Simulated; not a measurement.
## Optical response of CdSe (Cadmoselite)

Aim: the dielectric function of CdSe (Cadmoselite), and the optical constants that follow from it. The cell comes from an older database entry, whose edges can differ from later determinations, mostly by under a per cent.

Main program and level: unnamed code; DFT, PBE, plane-wave PAW, default files, scalar-relativistic, independent-particle optical response without local fields.

The database entry behind the starting cell differs from later determinations by our own check (inner coordinate of an old entry), so it need not match the best structure at ambient conditions.

## Step 1: Set-up

Symmetry: P6_3mc, No. 186, hexagonal system. The conventional cell has a = 4.300 Å, b = 4.300 Å, c = 7.020 Å, α = 90.00°, β = 90.00°, γ = 120.00°. Nearest to Cd lie 4 Se at 2.61 to 2.70 Å. Nearest to Se lie 4 Cd at 2.61 to 2.70 Å. Farther neighbours and most contacts between anions are not listed.

## Step 2: Ground state and bands

The self-consistent density comes first; it also tells whether there is a gap, which decides the occupations and the need for a Drude term.

This step: DFT, PBE, plane-wave PAW, default files, scalar-relativistic, ground state.

Input file input.yaml:

```yaml
crystal:
  lattice:
    - [4.3, 0.0, 0.0]
    - [-2.15, 3.7239092363, 0.0]
    - [0.0, 0.0, 7.02]
  atoms:
    - { symbol: Cd, position: [0.6666666667, 0.3333333333, 0.5] }
    - { symbol: Cd, position: [0.3333333333, 0.6666666667, 0.0] }
    - { symbol: Se, position: [0.6666666667, 0.3333333333, 0.885] }
    - { symbol: Se, position: [0.3333333333, 0.6666666667, 0.385] }
kpoints:
  mp_grid: { grid: [6, 6, 3] }
  band_path:
    path:
      - [[0.0, 0.0, 0.0], [0.5, 0.0, 0.0], [0.33333333, 0.33333333, 0.0], [0.0, 0.0, 0.0], [0.0, 0.0, 0.5], [0.5, 0.0, 0.5], [0.33333333, 0.33333333, 0.5], [0.0, 0.0, 0.5]]
      - [[0.5, 0.0, 0.5], [0.5, 0.0, 0.0]]
      - [[0.33333333, 0.33333333, 0.0], [0.33333333, 0.33333333, 0.5]]
    npoints: 6
scf:
  occupations: { method: fermi_dirac, width: 0.05 }
  n_extra_bands: 8
hamiltonian:
  xc: pbe
  pseudopotentials: { kind: paw }
output:
  forces: true
  stress: true
  populations: true
  write_bands: true
  write_density: true
  write_potential: true
  elf: true
  volumetric_format: npy
```

The run is started by

```sh
$ dft run input.yaml --threads 4 --pin off --max-ram 8192MiB --backend cpu --events-out ev --progress --plain --runs-dir out
```

The runs that follow: spectrum; static response with local fields. Settings of the main run: response mesh 9×9×4, line width 0.15 eV, cutoff 420 eV, fixed occupations.

**Question.** What will these runs give for the electronic dielectric constant ε∞, mean over x, y and z; main peak of Im epsilon, first axis; and electronic dielectric constant ε∞, mean over x, y and z?

At this level (PBE, independent particles) CdSe has a mean ε∞ = 7.85 (7.44 with local fields) and n = 2.97 at 1550 nm (E ∥ x); absorption sets in near 0.8 eV, and Im ε peaks at 6.2 eV (E ∥ x). The gap on the path is direct, 0.70 eV. The absorption coefficient passes 10⁴ cm⁻¹ at 0.77 eV, in the infrared, so it absorbs across the visible.

```
gap on the path                                                                                                                                     : 0.702 eV
least direct gap on the path                                                                                                                        : 0.702 eV
electronic dielectric constant ε∞, mean over x, y and z (by symmetry where fewer were run) (independent particles)                                  : 7.85
absorption onset, first axis (α over 10⁴ cm⁻¹, or the direct gap if that lies higher)                                                               : 0.775 eV
main peak of Im epsilon, first axis                                                                                                                 : 6.22 eV
centre of weight of the strongest loss peak in the window, first axis                                                                               : 14.8 eV
photocurrent from vertical transitions in a film 500 nm thick on a perfect mirror (two passes), AM1.5G, no front reflection, all carriers collected : 56.2 mA/cm²
electronic dielectric constant ε∞, mean over x, y and z (by symmetry where fewer were run) (static response with local fields)                      : 7.44
```

The strongest loss structure up to 20 eV has its centre of weight at 14.8 eV; a free-electron gas of the 29.9 electrons in the f-sum would put its plasmon at 19.1 eV. Distinct maxima of Im ε, read by a parabola through the highest points, lie at 3.97 eV (8.1), 4.42 eV (8.3), 5.09 eV (8.8) and 6.22 eV (11) for E ∥ x or y. The f-sum over the summed bands holds 29.9 of the cell's 72 electrons outside the frozen cores, 40 of which lie in bands more than 12 eV below the Fermi level, whose transitions come at higher energies. Up to 20 eV the strength has a mean oscillator energy of 5.7 eV, close to the main peak. In reflection the computed colour is grey: x = 0.304, y = 0.317, luminous reflectivity 24 %. With local fields and the functional's kernel the static response is 7.44 against 7.85 for independent particles (-5 %). In the base spectrum excitons and phonon-assisted transitions are missing, and so are local fields; PBE gaps are as a rule too small, which pulls the onset down and ε∞ up. In the base run ε includes the program's bounded estimate of what the bands above those summed add. Besides steps told in other documents, this task had 2 steps that ran out of time; those not told in a step above aren't shown.

Measured cost of this study's runs, whether or not they are used above (PBE, CdSe, 4 atoms, k-mesh 6×6×3, cutoff 420 eV), all on 4 threads of Arm Neoverse V1, shared host:

| run | dense mesh | wall time |
| --- | --- | --- |
| SCF and bands | – | 5.6 s |
| SCF and optical response | 9×9×4 | 2 min |
| dielectric response | – | 1.9 min |

[Logs are printed without paths, hosts, clocks, repeated set-up lines and the standing remarks that a program may print on its own settings, such as how far it seeks lower states.]

[Hosts, paths, dates, database ids (printed as entryN), source tags and the programs' standing remarks are cut or masked in the printed files.]
